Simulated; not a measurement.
## Ge (Fd-3m, 2 atoms in the cell): stress along the axis against strain, fitted and tested on a withheld row

System: Ge (Fd-3m, 2 atoms in the cell), 2 Ge in the cell. From the study “Ge (Fd-3m, 2 atoms in the cell): modes against uniaxial strain along [110]”.

Method: DFT LDA, scalar-relativistic, plane waves, PAW; PAW set soft_1. Settings shared by all rows: cutoff 420 eV, Gaussian occupations. At strain (%) -4 and 4 the gap on the mesh is under 0.05 eV, where mesh and smearing no longer suit, so these members are left out. The PAW files were made for PBE; the program adapts parts of them to the functional of the run, but their partial waves stay those of PBE, an approximation that was not tested in this session. Only the zone centre was solved, so an instability at another wavevector cannot show here. The k mesh is shifted off Γ, so the gap on the mesh misses a band edge that lies there.

Stress is positive in compression; energies are extrapolated to zero smearing, and E0 is that at rest; members with a gap under 0.05 eV are left out; the edges not held and the atoms are relaxed in each cell; all runs use 12×12×12 k points and Gaussian smearing of 0.015 eV.

The table, with one value held back:

```tsv
strain (%)	stress along the axis (GPa)
-3	4.258
-2	?
-1	1.338
0	-0.006
1	-1.279
2	-2.478
3	-3.607
```

Q: Choose a law, fit it, and give the withheld stress along the axis (strain = -2 %).

**Law.** Hooke's law makes the stress proportional to the strain at first, and higher-order elasticity bends the line, so a parabola is fitted; stress is positive in compression. In symbols, σ = c0 + c1 x + c2 x², x in %, with stress along the axis in GPa.

**Fit.** Least squares on 6 rows gives c0 = -0.0065714, c1 = -1.31043 and c2 = 0.036929.

```tsv
strain (%)	computed	fit	computed − fit
-3	4.258	4.2571	0.0009
-1	1.338	1.3408	-0.0028
0	-0.006	-0.0066	0.0006
1	-1.279	-1.2801	0.0011
2	-2.478	-2.4797	0.0017
3	-3.607	-3.6055	-0.0015
```

The slope at zero strain gives a Young’s modulus of −100 c1 = 131 GPa along [110].

**Prediction.** At strain = -2 % the law predicts 2.7620 GPa. The computed value is 2.759 GPa, 0.0030 below the prediction (0.1 % of it). The row lies between fitted rows, so this is an interpolation. The miss is 1.9 times the rms residual of the fit, 0.0016.

Measured cost of this study's runs, whether or not they are used above (LDA, Ge, 2 atoms, cutoff 420 eV), all on 4 threads of Intel Xeon 6975P-C (Granite Rapids), shared host:

| run | k-mesh | runs | wall time |
| --- | --- | --- | --- |
| cell relaxation | 14×14×14 | 1 | 3.9 s |
| cell relaxation | 12×12×12 | 7 | 4.7 to 15 s each |
| DFPT phonons | 12×12×12 | 7 | 13 to 32 s each |

[Logs are printed without paths, hosts, clocks, repeated set-up lines and the standing remarks that a program may print on its own settings, such as how far it seeks lower states.]

[Hosts, paths, dates, database ids (printed as entryN), source tags and the programs' standing remarks are cut or masked in the printed files.]
